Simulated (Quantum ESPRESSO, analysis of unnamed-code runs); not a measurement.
**Migration in MgF2 (P4_2/mnm): V_F hop (2.6 Å), charge 0 (Quantum ESPRESSO)**

Aim: the barrier of one jump in MgF2 (P4_2/mnm) at charge 0: V_F hop (2.6 Å). The model is a cell of 72 host atoms with 1 F taken out; F is the atom that moves.

Method: Quantum ESPRESSO plane-wave DFT, PBEsol, GBRV 1.5 PBEsol potentials; nudged elastic band between two relaxed defect structures, in Quantum ESPRESSO 7.5.

Report form: the programs' logs are mostly left out.

**1. Starting point**

The cell holds 71 atoms: 24 Mg and 47 F. Cell: a = 9.195 Å, b = 9.195 Å, c = 9.131 Å, α = 90.0°, β = 90.0°, γ = 90.0°. It derives from MgF2 (space group P4_2/mnm). Nearest the centre at fractional (0.500, 0.500, 0.500): F47 at 1.29 Å, Mg61 at 1.50 Å, Mg67 at 1.50 Å, F64 at 2.46 Å, F70 at 2.47 Å, F9 at 2.51 Å, F15 at 2.51 Å, Mg42 at 3.24 Å.

The cell's shortest repeat is 9.1 Å.

**2. Relaxation of the start point, charge 0**

The ends come first: from an unrelaxed start the top is counted from too high an energy, and the barrier comes out too low. Small random displacements break the symmetry of the ideal sites, so that the defect can distort if it gains by it. The cell holds an odd number of electrons, so the run is spin-polarised with the moment held at 1 μB.

File pw.in:

```
&CONTROL
  calculation = 'relax'
  prefix = 'pwscf'
  outdir = './tmp'
  pseudo_dir = './pseudo'
  tprnfor = .true.
  disk_io = 'low'
  nstep = 70
  forc_conv_thr = 0.0012
  etot_conv_thr = 0.0001
/
&SYSTEM
  ibrav = 0
  nat = 71
  ntyp = 2
  ecutwfc = 36
  ecutrho = 288
  nbnd = 289
  occupations = 'fixed'
  nspin = 2
  starting_magnetization(1) = 0.05
  starting_magnetization(2) = 0.0714
  tot_magnetization = 1
  nosym = .true.
/
&ELECTRONS
  conv_thr = 7d-08
  electron_maxstep = 100
  mixing_beta = 0.3
/
&IONS
  ion_dynamics = 'bfgs'
/
ATOMIC_SPECIES
Mg    24.3050 mg_pbesol_v1.4.uspp.F.UPF
F     18.9984 f_pbesol_v1.4.uspp.F.UPF
CELL_PARAMETERS angstrom
   9.1949209707    0.0000000000    0.0000000000
   0.0000000000    9.1949209707    0.0000000000
   0.0000000000    0.0000000000    9.1306547926
ATOMIC_POSITIONS crystal
Mg     0.2500000000    0.2500000000    0.1666666667
Mg     0.0000000000    0.0000000000    0.0000000000
F      0.3485439529    0.3485439529    0.0000000000
F      0.4014560471    0.0985439529    0.1666666667
F      0.1514560471    0.1514560471    0.0000000000
F      0.0985439529    0.4014560471    0.1666666667
Mg     0.2478932736    0.2485710758    0.4979448271
Mg     0.0000000000    0.0000000000    0.3333333333
[... 59 atom lines left out ...]
F      0.8485439529    0.8485439529    0.6666666667
F      0.9014560471    0.5985439529    0.8333333333
F      0.6488728807    0.6527056449    0.6651030704
F      0.5985439529    0.9014560471    0.8333333333
K_POINTS gamma
```

Started as:

```
OMP_NUM_THREADS=1 mpirun -n 4 pw.x -in pw.in > pw.out
```

The job ended after 8.8 min (4 MPI ranks of Arm Neoverse V1, shared host; peak memory 1.5 GiB; 35 min of CPU time).

Step by step:

| step | energy less that of the first step (eV) |
| --- | --- |
| 0 | 0.0000 |
| 1 | -0.0578 |
| 2 | -0.0961 |
| 3 | -0.1117 |
| 4 | -0.1149 |
| 5 | -0.1179 |
| 6 | -0.1208 |
| 7 | -0.1219 |
| 8 | -0.1229 |
| 9 | -0.1238 |
| 10 | -0.1243 |

The atoms that moved most (Å):

| atom | dx | dy | dz | length |
| --- | --- | --- | --- | --- |
| F47 | -0.025 | 0.034 | -0.024 | 0.048 |
| F33 | 0.013 | -0.008 | 0.043 | 0.045 |
| Mg67 | 0.002 | -0.023 | 0.036 | 0.042 |
| Mg61 | 0.012 | 0.014 | -0.038 | 0.042 |
| F27 | 0.010 | -0.035 | 0.011 | 0.038 |
| F44 | -0.024 | 0.023 | -0.016 | 0.037 |
| F63 | -0.030 | -0.013 | -0.008 | 0.034 |
| F28 | 0.021 | -0.023 | 0.011 | 0.033 |

Neighbours of F47 at the end:

| atom | distance (Å) |
| --- | --- |
| Mg61 | 1.982 |
| Mg67 | 1.987 |
| Mg42 | 1.993 |
| F9 | 2.781 |
| F15 | 2.785 |
| F64 | 2.790 |
| F70 | 2.794 |
| F46 | 2.811 |
| F52 | 2.815 |
| F50 | 2.815 |
| F44 | 2.817 |

Read from the output:

- total moment: 1.0000 μB
- integral of the absolute spin density: 1.016 μB
- highest filled level: 7.274 eV
- lowest empty level: 8.561 eV
- r.m.s. move of the farther half of the atoms: 0.002921 Å
- largest move from the ideal geometry of this structure, a common shift of the far atoms taken out: 0.03089 Å

The relaxation gained 0.124 eV and ended with a largest force component of 0.027 eV/Å.

**3. Relaxation of the end point, charge 0**

The end point is relaxed in the same cell and settings, so that the two energies compare. Atoms more than 3.2 Å from the middle of the hop start where the first relaxation left them, the nearer ones on or close to their ideal places, with small random displacements.

File pw.in:

```
&CONTROL
  calculation = 'relax'
  prefix = 'pwscf'
  outdir = './tmp'
  pseudo_dir = './pseudo'
  tprnfor = .true.
  disk_io = 'low'
  nstep = 70
  forc_conv_thr = 0.0012
  etot_conv_thr = 0.0001
/
&SYSTEM
  ibrav = 0
  nat = 71
  ntyp = 2
  ecutwfc = 36
  ecutrho = 288
  nbnd = 289
  occupations = 'fixed'
  nspin = 2
  starting_magnetization(1) = 0.05
  starting_magnetization(2) = 0.0714
  tot_magnetization = 1
  nosym = .true.
/
&ELECTRONS
  conv_thr = 7d-08
  electron_maxstep = 100
  mixing_beta = 0.3
/
&IONS
  ion_dynamics = 'bfgs'
/
ATOMIC_SPECIES
Mg    24.3050 mg_pbesol_v1.4.uspp.F.UPF
F     18.9984 f_pbesol_v1.4.uspp.F.UPF
CELL_PARAMETERS angstrom
   9.1949209707    0.0000000000    0.0000000000
   0.0000000000    9.1949209707    0.0000000000
   0.0000000000    0.0000000000    9.1306547926
ATOMIC_POSITIONS crystal
Mg     0.2495081201    0.2497260538    0.1663923442
Mg    -0.0000175444   -0.0001806181   -0.0000458894
[... 4 atom lines left out ...]
Mg     0.2486128694    0.2503362393    0.5003172842
[... 1 atom line left out ...]
F      0.3484769577    0.3485334495    0.3322402528
[... 5 atom lines left out ...]
F      0.3478523217    0.3493752142    0.6667833743
[... 9 atom lines left out ...]
Mg     0.2506266517    0.7494923883    0.5011350148
[... 16 atom lines left out ...]
Mg     0.7503174426    0.2498978026    0.5007270537
[... 4 atom lines left out ...]
F      0.4005725709    0.5990544427    0.4996360725
[... 5 atom lines left out ...]
F      0.5989046636    0.4008224861    0.8327086447
[... 6 atom lines left out ...]
Mg     0.7492875894    0.7499086046    0.4989823537
Mg     0.4990534702    0.5005207158    0.3332070859
[... 2 atom lines left out ...]
F      0.6510886133    0.6524589135    0.3335397921
[... 2 atom lines left out ...]
Mg     0.5004279767    0.5009613604    0.6663901393
[... 2 atom lines left out ...]
F      0.6515594963    0.6504007561    0.6664232231
F      0.5987238128    0.9017189714    0.8335268709
K_POINTS gamma
```

Elapsed: 5.8 min, on 4 MPI ranks; peak memory 1.5 GiB.

Step by step:

| step | energy less that of the first step (eV) |
| --- | --- |
| 0 | 0.0000 |
| 1 | -0.0121 |
| 2 | -0.0202 |
| 3 | -0.0252 |
| 4 | -0.0259 |
| 5 | -0.0268 |
| 6 | -0.0277 |

The atoms that moved most (Å):

| atom | dx | dy | dz | length |
| --- | --- | --- | --- | --- |
| F47 | 0.028 | -0.027 | 0.003 | 0.039 |
| Mg67 | -0.010 | -0.006 | 0.020 | 0.023 |
| F33 | 0.007 | 0.001 | -0.020 | 0.021 |
| Mg61 | 0.007 | -0.006 | -0.016 | 0.018 |
| F63 | 0.016 | 0.002 | -0.006 | 0.017 |
| F32 | -0.012 | -0.002 | 0.012 | 0.017 |
| F53 | -0.005 | 0.004 | 0.014 | 0.016 |
| F10 | 0.001 | -0.013 | 0.000 | 0.013 |

Neighbours of F47 at the end:

| atom | distance (Å) |
| --- | --- |
| Mg67 | 1.980 |
| Mg61 | 1.983 |
| Mg25 | 1.996 |
| F15 | 2.782 |
| F64 | 2.783 |
| F9 | 2.785 |
| F70 | 2.786 |
| F28 | 2.814 |
| F32 | 2.814 |
| F27 | 2.815 |
| F34 | 2.816 |

This step gave:

```yaml
total_moment: 1.000 μB
integral_of_the_absolute_spin_density: 1.016 μB
highest_filled_level: 7.281 eV
lowest_empty_level: 8.565 eV
r_m_s_move_of_the_farther_half_of_the_atoms: 0.002305 Å
largest_move_from_the_ideal_geometry_of_this_structure_a_common_shift_of_the_far_atoms_taken_out: 0.03062 Å
```

The relaxation gained 0.028 eV and ended with a largest force component of 0.030 eV/Å. The end lies within 1 meV of the start.

**4. Nudged elastic band, charge 0**

3 movable images are laid between the ends by interpolation. Each image feels the true force across the path and a spring force along it. The highest image is set to climb to the top of the path.

This step: Quantum ESPRESSO plane-wave DFT, PBEsol, GBRV 1.5 PBEsol potentials; nudged elastic band between two relaxed defect structures.

File neb.in:

```
BEGIN
BEGIN_PATH_INPUT
&PATH
  restart_mode = 'from_scratch'
  string_method = 'neb'
  nstep_path = 45
  ds = 1.5
  opt_scheme = 'broyden'
  num_of_images = 5
  k_max = 0.3
  k_min = 0.2
  CI_scheme = 'auto'
  path_thr = 0.06
/
END_PATH_INPUT
BEGIN_ENGINE_INPUT
&CONTROL
  prefix = 'pwscf'
  outdir = './tmp'
  pseudo_dir = './pseudo'
  disk_io = 'low'
/
&SYSTEM
  ibrav = 0
  nat = 71
  ntyp = 2
  ecutwfc = 36
  ecutrho = 288
  nbnd = 289
  occupations = 'fixed'
  nspin = 2
  starting_magnetization(1) = 0.05
  starting_magnetization(2) = 0.0714
  tot_magnetization = 1
  nosym = .true.
/
&ELECTRONS
  conv_thr = 7d-08
  electron_maxstep = 100
  mixing_beta = 0.3
/
ATOMIC_SPECIES
Mg    24.3050 mg_pbesol_v1.4.uspp.F.UPF
F     18.9984 f_pbesol_v1.4.uspp.F.UPF
CELL_PARAMETERS angstrom
   9.1949209707    0.0000000000    0.0000000000
   0.0000000000    9.1949209707    0.0000000000
   0.0000000000    0.0000000000    9.1306547926
BEGIN_POSITIONS
FIRST_IMAGE
ATOMIC_POSITIONS crystal
Mg     0.2492802185    0.2496889608    0.1663958075
Mg    -0.0002454460   -0.0002177111   -0.0000424262
F      0.3480562400    0.3479721988   -0.0000731140
F      0.4013427647    0.0986808250    0.1667512590
F      0.1510841819    0.1512229403   -0.0002429263
F      0.0982463275    0.4015125100    0.1666850438
Mg     0.2493057331    0.2498804182    0.4999183879
Mg    -0.0002220355   -0.0002937151    0.3333650207
F      0.3481568166    0.3486501632    0.3333073306
F      0.4012972260    0.0985727990    0.5002792312
F      0.1510738026    0.1513976769    0.3332717029
F      0.0973468013    0.4008854132    0.5001200269
Mg     0.2493825212    0.2498439191    0.8332655791
Mg    -0.0002807674    0.0000020039    0.6666479468
F      0.3476426991    0.3492737004    0.6665484129
F      0.4013531919    0.0985161179    0.8331366072
F      0.1510343340    0.1515584172    0.6666399800
F      0.0979060037    0.4014367436    0.8331940318
Mg     0.2499454253    0.7499208635    0.1665080561
Mg    -0.0003244080    0.5000898591   -0.0000641797
F      0.3484327901    0.8487396974    0.0000456150
F      0.4010595529    0.5982641470    0.1655970537
F      0.1507531748    0.6518372219    0.0001780081
F      0.0985553116    0.9014053143    0.1666367454
Mg     0.2501663673    0.7494591553    0.5000685674
Mg    -0.0003318864    0.4998740523    0.3334157281
F      0.3491107895    0.8478093282    0.3336514427
F      0.1516399412    0.6513030634    0.3336704799
F      0.0988152680    0.9014584603    0.5001168501
Mg     0.2499900989    0.7499104728    0.8336687622
Mg    -0.0004440747    0.5000496326    0.6665845369
F      0.3493982055    0.8475199395    0.6661982434
F      0.4009196253    0.5982526883    0.8354136612
F      0.1518259519    0.6510733718    0.6663707398
F      0.0985969565    0.9014883109    0.8332346809
Mg     0.7503228642    0.2497295981    0.1666155246
Mg     0.4998952601    0.0000814631    0.0000647911
F      0.8483165982    0.3485622285   -0.0000741819
F      0.9015300690    0.0984141078    0.1666156317
F      0.6516411086    0.1511608509    0.0002815209
F      0.5986620740    0.4008946599    0.1659862517
Mg     0.7493587527    0.2503777928    0.5001086322
Mg     0.4999244920    0.0003228994    0.3333491247
F      0.8476837120    0.3489870544    0.3333924742
F      0.9012217190    0.0986838043    0.5000019600
F      0.6513278660    0.1519645590    0.3334737399
F      0.5955096530    0.4030005072    0.4998487218
Mg     0.7500918406    0.2498451403    0.8335111179
Mg     0.5001945977   -0.0000554723    0.6667068914
F      0.8474869369    0.3491624711    0.6664294923
F      0.9014201843    0.0986295882    0.8333535153
F      0.6512333967    0.1516795119    0.6667482046
F      0.5982629699    0.4008732443    0.8337210773
Mg     0.7497036420    0.7499383527    0.1665075780
Mg     0.5000253029    0.4990931026    0.0002417132
F      0.8482720965    0.8483835454    0.0000777507
F      0.9009244780    0.5982499169    0.1666547701
F      0.6512276870    0.6511602227   -0.0000018265
F      0.5981231121    0.9013354283    0.1668468882
Mg     0.7493620781    0.7501352749    0.5000037576
Mg     0.4997536884    0.4996756663    0.3314663006
F      0.8482475359    0.8484367129    0.3331795555
F      0.9009214623    0.5987018702    0.4999925795
F      0.6507801301    0.6512690481    0.3332591655
F      0.5991974277    0.9024381103    0.4998174723
Mg     0.7496657655    0.7500032035    0.8336486231
Mg     0.4994739082    0.4999761847    0.6685300278
F      0.8481575150    0.8484029193    0.6668885287
F      0.9010293497    0.5985210953    0.8331648500
F      0.6503111532    0.6516261087    0.6668972289
F      0.5984959112    0.9016818784    0.8335303342
INTERMEDIATE_IMAGE
ATOMIC_POSITIONS crystal
Mg     0.2492562755    0.2496428222    0.1663694868
Mg    -0.0002123239   -0.0002355323   -0.0000426500
[... 69 atom lines left out ...]
INTERMEDIATE_IMAGE
ATOMIC_POSITIONS crystal
Mg     0.2492520773    0.2496045211    0.1663612235
Mg    -0.0001541105   -0.0002560365   -0.0000491198
[... 69 atom lines left out ...]
INTERMEDIATE_IMAGE
ATOMIC_POSITIONS crystal
Mg     0.2492886905    0.2496070170    0.1663951075
Mg    -0.0001181344   -0.0003033193   -0.0000610933
[... 69 atom lines left out ...]
LAST_IMAGE
ATOMIC_POSITIONS crystal
Mg     0.2493334914    0.2496298202    0.1664500100
Mg    -0.0000852469   -0.0003222641   -0.0000812842
[... 4 atom lines left out ...]
Mg     0.2496681725    0.2500862756    0.4999246693
[... 1 atom line left out ...]
F      0.3482980235    0.3484296753    0.3333032432
[... 5 atom lines left out ...]
F      0.3479402307    0.3488340423    0.6665331995
[... 9 atom lines left out ...]
Mg     0.2501629927    0.7498318713    0.5000156777
[... 16 atom lines left out ...]
Mg     0.7494721903    0.2504638456    0.4999694998
[... 4 atom lines left out ...]
F      0.4034309724    0.5960412556    0.4999268753
[... 5 atom lines left out ...]
F      0.5981447383    0.4011678588    0.8343025019
[... 6 atom lines left out ...]
Mg     0.7496146829    0.7498651051    0.4999384046
Mg     0.4995408423    0.4998210466    0.3314409776
[... 2 atom lines left out ...]
F      0.6507191031    0.6512960507    0.3331557988
[... 2 atom lines left out ...]
Mg     0.4991483491    0.5002569853    0.6685505442
[... 2 atom lines left out ...]
F      0.6511292496    0.6510385783    0.6667075070
F      0.5983777790    0.9015235172    0.8333212884
END_POSITIONS
K_POINTS gamma
END_ENGINE_INPUT
END
```

Started as:

```
OMP_NUM_THREADS=1 mpirun -n 4 neb.x -ni 2 -inp neb.in > neb.out
```

Run time: 39 min. Hardware: 4 MPI ranks; peak memory 2.7 GiB.

Images along the path:

| image | path (Å) | energy (eV) | F47: x, y, z (Å) |
| --- | --- | --- | --- |
| 0 | 0.000 | 0.0000 | 5.476, 3.706, 4.564 |
| 1 | 0.760 | 0.9225 | 5.007, 4.179, 4.566 |
| 2 | 1.386 | 1.6712 | 4.591, 4.595, 4.565 |
| 3 | 2.010 | 0.9231 | 4.177, 5.010, 4.565 |
| 4 | 2.768 | 0.0007 | 3.710, 5.481, 4.565 |

Read from the output:

```yaml
barrier_forward: 1.671 eV
barrier_backward: 1.670 eV
end_less_start: 7.15e-4 eV
hop_length: 2.504 Å
```

The band met its tolerance of 0.06 eV/Å after 9 iterations, with image 2 on top (the start counts as 0). F47, which moves farthest between the ends, has 3 Mg at 1.98 Å nearest at the start and 2 Mg at 1.78 Å at the top.

**5. Outcome**

| Property | Result |
| --- | --- |
| barrier forward | 1.67 eV |
| barrier backward | 1.67 eV |
| end less start | 0.00 eV |
| hop length | 2.50 Å |
| band iterations, as the log counts them | 9 |

The top of the band lies 1.67 eV above the start and 1.67 eV above the end, which are alike in energy and neighbours. No record shows where the unpaired electron stands at the top, which bears on this barrier. With an assumed prefactor of 1e13 per second it gives one hop a second along this one path at about 650 K; whether such hops link up through the crystal wasn't checked. At the top F47 stands 1.78 Å from its nearest Mg, 0.20 Å closer than at the start. The order of the top as a saddle was not checked for all atoms, so a bent path could be lower. What this leaves open: sampling at the zone centre alone can move energies of charged and open-shell states by tenths of an eV or more in cells of this size; PBEsol makes the gap too small and tends to spread out bound carriers. The cutoff of 36 Ry is under the 40 Ry advised for these potentials.

[Logs are printed without paths, hosts, clocks, repeated set-up lines and the standing remarks that a program may print on its own settings, such as how far it seeks lower states.]

[Hosts, paths, dates, database ids (printed as entryN), source tags and the programs' standing remarks are cut or masked in the printed files.]
